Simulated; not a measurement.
## AlRu (Pm-3m): pressure against volume, fitted and tested on a withheld row

System: AlRu (Pm-3m), 1 Al and 1 Ru in the cell. From the study “Phonons of AlRu (Pm-3m) against volume”.

Method: DFT LDA, scalar-relativistic, plane waves, PAW; PAW set soft_1. Settings shared by all rows: cutoff 420 eV. The runs are without spin polarisation, although the cell has an odd electron count. The PAW files were made for PBE; the program adapts parts of them to the functional of the run, but their partial waves stay those of PBE, an approximation that was not tested in this session. Only the zone centre was solved, so an instability at another wavevector cannot show here.

Each row is one cell with its response, relaxed at fixed volume as far as symmetry leaves anything free; energies are extrapolated to zero smearing, and E0 is that at rest; shape and atoms are relaxed in each cell where symmetry leaves them free; all runs use 16×16×16 k points and Methfessel-Paxton smearing of 0.2 eV.

Computed values, one withheld:

| volume (Å³/atom) | pressure (GPa) |
| --- | --- |
| 11.595 | 30.74 |
| 11.853 | 23.20 |
| 12.111 | ? |
| 12.368 | 10.36 |
| 12.626 | 4.90 |
| 12.755 | 2.39 |
| 12.884 | 0.00 |
| 13.141 | -4.39 |
| 13.399 | -8.34 |
| 13.657 | -11.89 |

What pressure should the row at volume = 12.111 Å³/atom hold? Fit a suitable law to the other rows.

**Law.** The bulk modulus is B = −dP/d ln V, and it changes with volume, so the pressure is fitted as a parabola in u = ln(V/12.755). In symbols, P = c0 + c1 u + c2 u², with pressure in GPa.

**Fit.** Least squares on 9 rows gives c0 = 2.369, c1 = -244.921 and c2 = 544.835.

| volume (Å³/atom) | u | computed | fit | computed − fit |
| --- | --- | --- | --- | --- |
| 11.595 | -0.095349 | 30.74 | 30.675 | 0.065 |
| 11.853 | -0.073342 | 23.20 | 23.263 | -0.063 |
| 12.368 | -0.030811 | 10.36 | 10.432 | -0.072 |
| 12.626 | -0.010165 | 4.90 | 4.915 | -0.015 |
| 12.755 | 0 | 2.39 | 2.369 | 0.021 |
| 12.884 | 0.010063 | 0.00 | -0.040 | 0.040 |
| 13.141 | 0.029814 | -4.39 | -4.449 | 0.059 |
| 13.399 | 0.049257 | -8.34 | -8.373 | 0.033 |
| 13.657 | 0.068329 | -11.89 | -11.822 | -0.068 |

At V = 12.755, where u = 0, the slope gives B = −dP/d ln V = 245 GPa. The fit crosses zero pressure at u = 0.00989, V = 12.88 Å³/atom.

**Prediction.** At volume = 12.111 Å³/atom, u = -0.051809, so the law predicts 16.521 GPa. The computed value is 16.43 GPa, 0.091 below the prediction (0.5 % of it). The row lies between fitted rows, so this is an interpolation. The miss is 1.7 times the rms residual of the fit, 0.052.

Wall times in the study that this comes from, which may hold more runs than are used here (LDA, AlRu, 2 atoms, cutoff 420 eV), all on 4 threads of Arm Neoverse V1, shared host:

| run | k-mesh | runs | wall time |
| --- | --- | --- | --- |
| cell relaxation | 6×6×6 | 1 | 1.1 s |
| cell relaxation | 14×14×14 | 1 | 2.8 s |
| cell relaxation | 16×16×16 | 1 | 2.8 s |
| DFPT phonons | 16×16×16 | 10 | 8.6 to 11 s each |
| SCF | 16×16×16 | 9 | 0.93 to 1.5 s each |

[Hosts, paths, dates, database ids (printed as entryN), source tags and the programs' standing remarks are cut or masked in the printed files.]
